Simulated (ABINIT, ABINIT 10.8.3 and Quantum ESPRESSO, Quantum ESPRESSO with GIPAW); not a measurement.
## Shieldings in TlI in space group Pm-3m from a nuclear dipole's orbital moment

How well do two plane-wave methods agree on the shieldings of TlI in space group Pm-3m?

Calculated with ABINIT 10.8.3 and Quantum ESPRESSO with GIPAW; DFT, plane-wave PAW; levels as the steps name them.

The database entry behind the starting cell differs from later determinations by our own check (0.1 to 0.3 % short, probably kX units), so it need not match the best structure at ambient conditions.

### 1. The structure

The structure is cubic, space group Pm-3m (No. 221). The conventional cell has a = 4.198 Å, b = 4.198 Å, c = 4.198 Å, α = 90.00°, β = 90.00°, γ = 90.00°. Nearest to Tl lie 8 I at 3.64 Å. Nearest to I lie 8 Tl at 3.64 Å. Farther neighbours and most contacts between anions are not listed.

### 2. GIPAW: ground state

GIPAW goes first: it uses the crystal's symmetry and gives all sites in one run.

A patched development version of Quantum ESPRESSO; PAW files made with ld1.x from the pslibrary 1.0.0 recipes.

Contents of scf.in:

```
&control
  calculation = 'scf'
  prefix = 'x'
  outdir = './tmp/'
  pseudo_dir = './'
/
&system
  ibrav = 0
  nat = 2
  ntyp = 2
  ecutwfc = 55
  ecutrho = 330
  nbnd = 12
/
&electrons
  conv_thr = 1.0d-10
  mixing_beta = 0.7
  electron_maxstep = 100
/
ATOMIC_SPECIES
  Tl 204.380 Tl.pbe-dn-kjpaw_psl.1.0.0-gipaw.UPF
  I 126.904 I.pbe-n-kjpaw_psl.1.0.0-gipaw.UPF
CELL_PARAMETERS angstrom
  4.19800000 0.00000000 0.00000000
  0.00000000 4.19800000 0.00000000
  0.00000000 0.00000000 4.19800000
ATOMIC_POSITIONS crystal
  Tl 0.00000000 0.00000000 0.00000000
  I 0.50000000 0.50000000 0.50000000
K_POINTS automatic
  5 5 5 0 0 0
```

Command:

```console
> mpirun -np 4 pw.x -nk 4 -in scf.in > scf.out
```

Numbers of over 12 decimals in the logs are rounded to 6 here.

The program printed:

```text
[...]
as large as its charge; the limit is 4.5
     Functions over the limit replaced by smooth ones with the moment of the charge, as mend_augmentation asks: 1
     This moves results (see INPUT_PW). Waves and levels in the save fit builds from 8.0dev_s219 on
     using ibrav=0 with symmetry is DISCOURAGED, use correct ibrav instead

     bravais-lattice index     =            0
     lattice parameter (alat)  =       7.9331  a.u.
     unit-cell volume          =     499.2567 (a.u.)^3
     number of atoms/cell      =            2
     number of atomic types    =            2
     number of electrons       =        20.00
     number of Kohn-Sham states=           12
     kinetic-energy cutoff     =      55.0000  Ry
     charge density cutoff     =     330.0000  Ry
     scf convergence threshold =      1.0E-10
     mixing beta               =       0.7000
     number of iterations used =            8  plain     mixing
     Exchange-correlation= SLA-PW-PBX-PBC
                           (   1   4   3   4   0   0   0)
[...]
Tl               13.00   204.38000     Tl( 1.00)
     I                 7.00   126.90400     I ( 1.00)

     48 Sym. Ops., with inversion, found
[...]
number of k points=    10
[...]
Dense  grid:    50685 G-vectors     FFT dimensions: (  45,  45,  45)

     Smooth grid:    27609 G-vectors     FFT dimensions: (  40,  40,  40)

     Initial potential from superposition of free atoms

     starting charge      19.9951, renormalised to      20.0000
     Starting wfcs are   13 randomized atomic wfcs

     Self-consistent Calculation

     iteration #  1     ecut=    55.00 Ry     beta= 0.70
     Davidson diagonalization with overlap
     ethr =  1.00E-02,  avg # of iterations =  2.1

     Threshold (ethr) on eigenvalues was too large:
     Diagonalizing with lowered threshold

     Davidson diagonalization with overlap
     ethr =  1.76E-04,  avg # of iterations =  3.3

     total energy              =   -1215.74448983 Ry
     estimated scf accuracy    <       0.03368342 Ry

     iteration #  2     ecut=    55.00 Ry     beta= 0.70
     Davidson diagonalization with overlap
     ethr =  1.68E-04,  avg # of iterations =  2.5

     total energy              =   -1215.75469867 Ry
     estimated scf accuracy    <       0.01114616 Ry

     iteration #  3     ecut=    55.00 Ry     beta= 0.70
[...]
total energy              =   -1215.75703720 Ry
     estimated scf accuracy    <       0.00012758 Ry

[...]
total energy              =   -1215.75713339 Ry
[...]
iteration #  9     ecut=    55.00 Ry     beta= 0.70
     Davidson diagonalization with overlap
     ethr =  4.06E-11,  avg # of iterations =  2.1

     total energy              =   -1215.75713339 Ry
     estimated scf accuracy    <          1.9E-09 Ry

     iteration # 10     ecut=    55.00 Ry     beta= 0.70
     Davidson diagonalization with overlap
     ethr =  9.27E-12,  avg # of iterations =  2.7

     The highest empty levels of an scf can be off by 1 eV or more

     End of self-consistent calculation
     [one-electron energies left out]

     highest occupied, lowest unoccupied level (ev):     5.1254    7.2745

!    total energy              =   -1215.75713339 Ry
     total all-electron energy =    -54725.038910 Ry
     estimated scf accuracy    <          8.6E-13 Ry

     The total energy is the sum of the following terms:
     one-electron contribution =     -30.56240651 Ry
     hartree contribution      =      30.24652717 Ry
     xc contribution           =     -48.20367924 Ry
     ewald contribution        =     -96.36662363 Ry
     one-center paw contrib.   =   -1070.87095117 Ry

     convergence has been achieved in  10 iterations
[...]
JOB DONE.
```

It took 7.7 s on 4 MPI ranks of Arm Neoverse V1, shared host; peak memory 0.44 GiB.

### 3. GIPAW: response

Contents of nmr.in:

```
&inputgipaw
  job = 'nmr'
  prefix = 'x'
  tmp_dir = './tmp/'
  restart_mode = 'from_scratch'
  verbosity = 'low'
  q_gipaw = 0.01
  spline_ps = .true.
  conv_threshold = 1.0d-11
  use_nmr_macroscopic_shape = .false.
  pawproj(1) = .true.
  pawproj(2) = .true.
/
```

Command:

```console
> mpirun -np 4 gipaw.x -in nmr.in > nmr.out
```

The program printed:

```text
[banner, memory and clock lines left out]
[a note of our patched build left out]

     Parallelizing q-star over 1 images

     IMPORTANT: XC functional enforced from input :
     Exchange-correlation= PBE
                           (   1   4   3   4   0   0   0)
     Any further DFT definition will be discarded
     Please, verify this is what you really want

     In I.pbe-n-kjpaw_psl.1.0.0-gipaw.UPF the largest augmentation function (projectors 1 and 4, L = 1) is 6.9 times
     as large as its charge; the limit is 4.5
     Functions over the limit replaced by smooth ones with the moment of the charge, as in the saved run: 1

[...]
alpha_pv=     23.4077 eV

     spline_ps is .false., expect some extrapolation errors

     q-space interpolation up to    66.00 Rydberg

     GIPAW job: nmr
     NMR macroscopic correction: no
[...]
Computing the magnetic susceptibility     isolve=0    ethr=  0.1000E-10
     Starting from scratch
     k-point #    1 of    10      pool #  1    cpu time:       0.9
[...]
End of magnetic susceptibility calculation

     f-sum rule (1st term):
           -20.3188          0.0000          0.0000
             0.0000        -20.3188          0.0000
             0.0000          0.0000        -20.3188

     f-sum rule (2nd term):
             0.0059          0.0000          0.0000
             0.0000          0.0059          0.0000
             0.0000          0.0000          0.0059

     f-sum rule (should be   -20.2886):
           -20.3129          0.0000          0.0000
             0.0000        -20.3129          0.0000
             0.0000          0.0000        -20.3129

[... susceptibilities left out ...]
     Contributions to the NMR chemical shifts: -------------------------------

     Macroscopic shape contribution in ppm:                    0.00
             0.0000          0.0000          0.0000
             0.0000          0.0000          0.0000
             0.0000          0.0000          0.0000

     Core contribution in ppm:

     Atom  1  Tl  pos: (  0.000000  0.000000  0.000000)  core sigma:       10874.08
     Atom  2  I   pos: (  0.500000  0.500000  0.500000)  core sigma:        5697.05

     Bare contribution in ppm:

     Atom  1  Tl  pos: (  0.000000  0.000000  0.000000)  bare sigma:         125.53
[...]
Atom  2  I   pos: (  0.500000  0.500000  0.500000)  bare sigma:          27.84
[...]
Diamagnetic contribution in ppm:

     Atom  1  Tl  pos: (  0.000000  0.000000  0.000000)  dia sigma:          31.59
[...]
Atom  2  I   pos: (  0.500000  0.500000  0.500000)  dia sigma:          -1.89
[...]
Paramagnetic contribution in ppm:

     Atom  1  Tl  pos: (  0.000000  0.000000  0.000000)  para sigma:        -524.91
[...]
Atom  2  I   pos: (  0.500000  0.500000  0.500000)  para sigma:       -3780.52
[...]
Paramagnetic US occ-occ contribution in ppm:

     Atom  1  Tl  pos: (  0.000000  0.000000  0.000000)  para_oo sigma:          -0.57
[...]
Atom  2  I   pos: (  0.500000  0.500000  0.500000)  para_oo sigma:           1.66
[...]
Paramagnetic US L_R Q_R contribution in ppm:

     Atom  1  Tl  pos: (  0.000000  0.000000  0.000000)  para_lq sigma:       -1913.83
[...]
Atom  2  I   pos: (  0.500000  0.500000  0.500000)  para_lq sigma:         881.61
[...]
Total NMR chemical shifts in ppm: ---------------------------------------
     (adopting the Simpson convention for anisotropy and asymmetry)-----------

     Atom  1  Tl  pos: (  0.000000  0.000000  0.000000)  Total sigma:        8591.88
[...]
Tl      1    anisotropy:     -0.00    eta:    0.0000
[...]
Atom  2  I   pos: (  0.500000  0.500000  0.500000)  Total sigma:        2825.74
[...]
I       2    anisotropy:      0.00    eta:    0.0000
[...]
```

Wall time 38 s (4 MPI ranks); peak memory 0.33 GiB.

### 4. Converse method: dipole on Tl1; PBE, zora 0, 18 Ha, 6×6×6 (shifted)

A nuclear dipole of one atomic unit is put on one atom. The ground state with the dipole is followed by the k-derivatives of the wave functions, and the induced orbital moment, with its sign turned, is the shielding tensor applied to the dipole's direction; the site's symmetry gives the rest. The dipole breaks time reversal, so the whole zone is sampled. JTH 2.0 datasets hold the cores' Lamb term.

Contents of run.abi:

```
ndtset 2
acell 3*1.0 Angstrom
rprim
  4.19800000 0.00000000 0.00000000
  0.00000000 4.19800000 0.00000000
  0.00000000 0.00000000 4.19800000
natom 2
ntypat 2
znucl 81 53
typat 1 2
xred
  0.00000000 0.00000000 0.00000000
  0.50000000 0.50000000 0.50000000
pseudos "Tl_PBE_JTH.xml, I_PBE_JTH.xml"
ecut 18
pawecutdg 36
pawovlp -1
kptopt 3
ngkpt 6 6 6
nshiftk 1
shiftk 0.5 0.5 0.5
nband 10
occopt 1
nsym 1
symmorphi 0
istwfk *1
chkprim 0
chksymbreak 0
chksymtnons 0
optforces 0
optstress 0
pawcpxocc 2
usexcnhat 0
paral_atom 0
paral_kgb 0
prtden 0
prteig 0
prtebands 0
prtgsr 0
natnd 1
iatnd 1
atndlist 1 0 0
tolvrs1 1d-11
nstep1 50
rfddk2 1
rfdir2 1 1 1
iscf2 -3
getwfk2 -1
orbmag2 2
tolwfr2 1d-18
nstep2 30
prtwf2 0
```

Command:

```console
> abinit run.abi > log
```

The program printed:

```text
DATASET    1 : space group P1 (#  1); Bravais aP (primitive triclinic)
[...]
Values of the parameters that define the memory need for DATASET  1.
     intxc =       0    ionmov =       0      iscf =      17    lmnmax =      18
     lnmax =       6     mgfft =      32  mpssoang =       3    mqgrid =    3001
     natom =       2  nloc_mem =       2    nspden =       1   nspinor =       1
    nsppol =       1      nsym =       1    n1xccc =       1    ntypat =       2
    occopt =       1   xclevel =       2
       mpw =        1832          nfft =       32768          nkpt =         216
 PAW method is used; the additional fine FFT grid is defined by:
   mgfftf=        45    nfftf =     91125
[...]
DATASET    2 : space group P1 (#  1); Bravais aP (primitive triclinic)
[...]
Values of the parameters that define the memory need for DATASET  2 (RF).
     intxc =       0      iscf =      -3    lmnmax =      18     lnmax =       6
     mgfft =      32  mpssoang =       3    mqgrid =    3001     natom =       2
  nloc_mem =       2    nspden =       1   nspinor =       1    nsppol =       1
      nsym =       1    n1xccc =       1    ntypat =       2    occopt =       1
   xclevel =       2
      nfft =       32768          nkpt =         216
[...]
acell      1.8897261259E+00  1.8897261259E+00  1.8897261259E+00 Bohr
              amu      2.04383300E+02  1.26904470E+02
         atndlist      1.0000000000E+00  0.0000000000E+00  0.0000000000E+00
[...]
ecut      1.80000000E+01 Hartree
           getwfk1          0
           getwfk2         -1
            iatnd        1    0
             iscf1         17
             iscf2         -3
              ixc     -101130
           jdtset        1    2
     [kpt list left out]
           kptopt           3
         kptrlatt        6    0    0      0    6    0      0    0    6
[...]
natnd           1
            natom           2
            nband          10
           ndtset           2
            ngfft          32      32      32
          ngfftdg          45      45      45
             nkpt         216
            nstep1         50
            nstep2         30
             nsym           1
           ntypat           2
        nucdipmom      1.0000000000E+00  0.0000000000E+00  0.0000000000E+00
[...]
occ      2.000000  2.000000  2.000000  2.000000  2.000000  2.000000
[...]
optforces           0
        optstress           0
           orbmag1          0
           orbmag2          2
        pawcpxocc           2
        pawecutdg      3.60000000E+01 Hartree
          pawovlp     -1.0000000000E+00
[...]
rfddk1          0
            rfddk2          1
            rprim      4.1980000000E+00  0.0000000000E+00  0.0000000000E+00
[...]
shiftk      5.00000000E-01  5.00000000E-01  5.00000000E-01
          spgroup           1
        symmorphi           0
           tolvrs1     1.00000000E-11
           tolvrs2     0.00000000E+00
           tolwfr1     0.00000000E+00
           tolwfr2     1.00000000E-18
            typat      1  2
        usexcnhat           0
           useylm           1
     [wtk list left out]
[...]
xred      0.0000000000E+00  0.0000000000E+00  0.0000000000E+00
[...]
znucl       81.00000   53.00000
[...]
dimensions: {natom: 2, nkpt: 216, mband: 10, nsppol: 1, nspinor: 1, nspden: 1, mpw: 1832, }
cutoff_energies: {ecut:  18.0, pawecutdg:  36.0, }
electrons: {nelect:   2.00000000E+01, charge:   0.00000000E+00, occopt:   1.00000000E+00, tsmear:   1.00000000E-02, }
[...]
Unit cell volume ucvol=  4.9925670E+02 bohr^3
[...]
Coarse grid specifications (used for wave-functions):
[...]
Fine grid specifications (used for densities):
[...]
2.11572115E+03                                ecore*ucvol(ha*bohr**3)
[...]
solver: {iscf: 17, nstep: 50, nline: 4, wfoptalg: 10, }
tolerances: {tolvrs: 1.00E-11, }
[...]
ETOT  1  -62.188239762084    -6.219E+01 1.298E+00 1.328E+00
 ETOT  2  -62.966099986655    -7.779E-01 2.477E-01 1.638E+00
 ETOT  3  -62.955261630066     1.084E-02 1.213E-01 6.794E-01
 ETOT  4  -62.949758538531     5.503E-03 4.339E-04 2.850E-01
 ETOT  5  -62.947440329481     2.318E-03 2.723E-04 1.057E-01
 ETOT  6  -62.945966712246     1.474E-03 7.568E-04 2.128E-03
 ETOT  7  -62.946137076256    -1.704E-04 5.129E-05 5.619E-04
 ETOT  8  -62.946152511231    -1.543E-05 1.588E-05 2.430E-04
 ETOT  9  -62.946153329426    -8.182E-07 2.578E-06 1.760E-04
 ETOT 10  -62.946152145608     1.184E-06 5.814E-07 6.006E-05
 ETOT 11  -62.946151858129     2.875E-07 1.812E-07 1.987E-05
 ETOT 12  -62.946151808555     4.957E-08 7.858E-08 7.233E-06
 ETOT 13  -62.946151773362     3.519E-08 2.969E-08 5.988E-07
 ETOT 14  -62.946151775540    -2.179E-09 8.518E-09 4.364E-08
 ETOT 15  -62.946151775900    -3.596E-10 8.291E-10 1.176E-08
 ETOT 16  -62.946151775939    -3.863E-11 5.178E-11 1.797E-09
 ETOT 17  -62.946151775964    -2.527E-11 6.747E-12 6.376E-11
[...]
f-sum rule ratio=    6.8302314425E-01
 Expectation of eigenvalue derivatives (hartree) for nkpt= 216  k points:
  (in case of degenerate eigenvalues, averaged derivative)
 [levels by k-point left out]

 Nine components of 2nd-order total energy (hartree) are
 1,2,3: 0th-order hamiltonian combined with 1st-order wavefunctions
     kin0=   2.25499253E+01 eigvalue=   4.33446619E+00  local=  -1.16727399E+01  nclr dpl0=  -1.87149234E-07
 4,5,6: 1st-order hamiltonian combined with 1st and 0th-order wfs
     kin1=  -1.71384896E+01  Hartree=   0.00000000E+00     xc=   0.00000000E+00  nclr dpl1=   0.00000000E+00
 7,8,9: eventually, occupation + non-local contributions
    edocc=   0.00000000E+00     enl0=  -1.60082273E+00   enl1=  -1.01640849E+01
 10: eventually, PAW "on-site" Hxc contribution: epaw1=   0.00000000E+00
 1-10 gives the relaxation energy (to be shifted if some occ is /=2.0)
   erelax=  -1.36917458E+01
 11 Contribution from 1st-order change of wavefunctions overlap
 eovl1 =  -4.04586056E-02
  No Ewald or frozen-wf contrib.: the relaxation energy is the total one
 2DEtotal=   -0.1369174583E+02 Ha. Also 2DEtotal=   -0.372571384264E+03 eV
    (  non-var. 2DEtotal :   -1.3691745838E+01 Ha)
[...]
symkpt : not enough symmetry to change the number of k points.

 Initialisation of the first-order wave-functions :
  ireadwf=   0
[...]
solver: {iscf: -3, nstep: 30, nline: 4, wfoptalg: 10, }
tolerances: {tolwfr: 1.00E-18, }
[...]
At SCF step   19   max residual=  1.00E-18 < tolwfr=  1.00E-18 =>converged.
[...]
----iterations are completed or convergence reached----
[...]
f-sum rule ratio=    6.8302325920E-01
 Expectation of eigenvalue derivatives (hartree) for nkpt= 216  k points:
  (in case of degenerate eigenvalues, averaged derivative)
 [levels by k-point left out]

 Nine components of 2nd-order total energy (hartree) are
 1,2,3: 0th-order hamiltonian combined with 1st-order wavefunctions
     kin0=   2.25499459E+01 eigvalue=   4.33444525E+00  local=  -1.16727324E+01  nclr dpl0=  -1.34520522E-07
 4,5,6: 1st-order hamiltonian combined with 1st and 0th-order wfs
     kin1=  -1.71384925E+01  Hartree=   0.00000000E+00     xc=   0.00000000E+00  nclr dpl1=   8.17061956E-11
 7,8,9: eventually, occupation + non-local contributions
    edocc=   0.00000000E+00     enl0=  -1.60082715E+00   enl1=  -1.01640883E+01
 10: eventually, PAW "on-site" Hxc contribution: epaw1=   0.00000000E+00
 1-10 gives the relaxation energy (to be shifted if some occ is /=2.0)
   erelax=  -1.36917492E+01
 11 Contribution from 1st-order change of wavefunctions overlap
 eovl1 =  -4.04588745E-02
  No Ewald or frozen-wf contrib.: the relaxation energy is the total one
 2DEtotal=   -0.1369174924E+02 Ha. Also 2DEtotal=   -0.372571476864E+03 eV
    (  non-var. 2DEtotal :   -1.3691749240E+01 Ha)
[...]
symkpt : not enough symmetry to change the number of k points.

 Initialisation of the first-order wave-functions :
  ireadwf=   0
[...]
solver: {iscf: -3, nstep: 30, nline: 4, wfoptalg: 10, }
tolerances: {tolwfr: 1.00E-18, }
[...]
ETOT 10  -13.691749182354     -4.506E-10 4.671E-11 0.000E+00
 ETOT 11  -13.691749182410     -5.576E-11 5.905E-12 0.000E+00
 ETOT 12  -13.691749182417     -7.027E-12 7.717E-13 0.000E+00
 ETOT 13  -13.691749182418     -7.798E-13 9.732E-14 0.000E+00
 ETOT 14  -13.691749182418     -1.439E-13 1.287E-14 0.000E+00
 ETOT 15  -13.691749182418     -5.862E-14 1.615E-15 0.000E+00
 ETOT 16  -13.691749182418      1.137E-13 2.161E-16 0.000E+00
 ETOT 17  -13.691749182418     -5.329E-14 3.401E-17 0.000E+00
 ETOT 18  -13.691749182418     -3.553E-14 4.564E-18 0.000E+00
 ETOT 19  -13.691749182418      0.000E+00 9.999E-19 0.000E+00

 At SCF step   19   max residual=  1.00E-18 < tolwfr=  1.00E-18 =>converged.
[...]
----iterations are completed or convergence reached----
[...]
f-sum rule ratio=    6.8302326401E-01
 Expectation of eigenvalue derivatives (hartree) for nkpt= 216  k points:
  (in case of degenerate eigenvalues, averaged derivative)
 [levels by k-point left out]

 Nine components of 2nd-order total energy (hartree) are
 1,2,3: 0th-order hamiltonian combined with 1st-order wavefunctions
     kin0=   2.25499458E+01 eigvalue=   4.33444517E+00  local=  -1.16727321E+01  nclr dpl0=  -1.34519937E-07
 4,5,6: 1st-order hamiltonian combined with 1st and 0th-order wfs
     kin1=  -1.71384926E+01  Hartree=   0.00000000E+00     xc=   0.00000000E+00  nclr dpl1=   8.16762494E-11
 7,8,9: eventually, occupation + non-local contributions
    edocc=   0.00000000E+00     enl0=  -1.60082725E+00   enl1=  -1.01640880E+01
 10: eventually, PAW "on-site" Hxc contribution: epaw1=   0.00000000E+00
 1-10 gives the relaxation energy (to be shifted if some occ is /=2.0)
   erelax=  -1.36917492E+01
 11 Contribution from 1st-order change of wavefunctions overlap
 eovl1 =  -4.04588753E-02
  No Ewald or frozen-wf contrib.: the relaxation energy is the total one
 2DEtotal=   -0.1369174918E+02 Ha. Also 2DEtotal=   -0.372571475386E+03 eV
    (  non-var. 2DEtotal :   -1.3691749186E+01 Ha)
[...]
Orbital magnetic moment computed with DFPT derivative wavefunctions

 Orbital magnetic moment, Cartesian directions :
 -8.68781541E-03 -2.41533952E-09 -4.58168769E-09

 Chern vector, Cartesian directions :
  1.60398837E-06  1.41545374E-11  1.42531518E-12

 Orbital magnetic moment, term-by-term breakdown :
     rho(1) CC :  -4.75218088E-03  2.08654003E-09 -6.97634798E-10
    rho(1) VV1 :  -8.84104991E-05  1.18331582E-09 -3.04923432E-09
    rho(1) VV2 :   3.44009436E-06 -5.06561459E-10  2.53476238E-10
     rho(0) NL :   2.37516699E-03 -4.76200631E-09  1.26925948E-09
   <L_R> terms :   4.79203831E-03 -4.16610128E-10 -2.35752903E-09
 <A0.An> terms :  -1.43681919E-04 -1.74647606E-14 -2.52563959E-14
    Lamb terms :  -1.08741875E-02  0.00000000E+00  0.00000000E+00
 Chern vector, term-by-term breakdown :
  Ch CC :   2.35235700E-06  2.15112932E-11 -1.72248484E-11
 Ch vv1 :  -7.48368635E-07 -7.35675577E-12  1.86501635E-11
 Ch vv2 :   5.68438517E-21  4.55955514E-21  3.78610255E-21
[...]
---- first-order wavefunction calculations are completed ----

 respfn : d/dk was computed, but no 2DTE, so no DDB output.

== END DATASET(S) ==

[key lines of the parts left out:]
Total energy DC (eV): -7.44572168283227E+05
```

Along the dipole the shielding is 8687.8 ppm. The Chern vector, which should vanish, has length 1.6e-06. In mesh series on salts like this, lengths over 2.5e-7 went with errors from several ppm on light ions to many hundreds on heavy ones, so the run counts as not converged.

(Continued in part 2 of 2.)

[Banner, clock, file and dataset-listing lines were taken out of the logs.]

[Logs are printed without paths, hosts, clocks, repeated set-up lines and the standing remarks that a program may print on its own settings, such as how far it seeks lower states.]

[Hosts, paths, dates, database ids (printed as entryN), source tags and the programs' standing remarks are cut or masked in the printed files.]

[This study's Quantum ESPRESSO runs used a patched development version (8.0dev).]
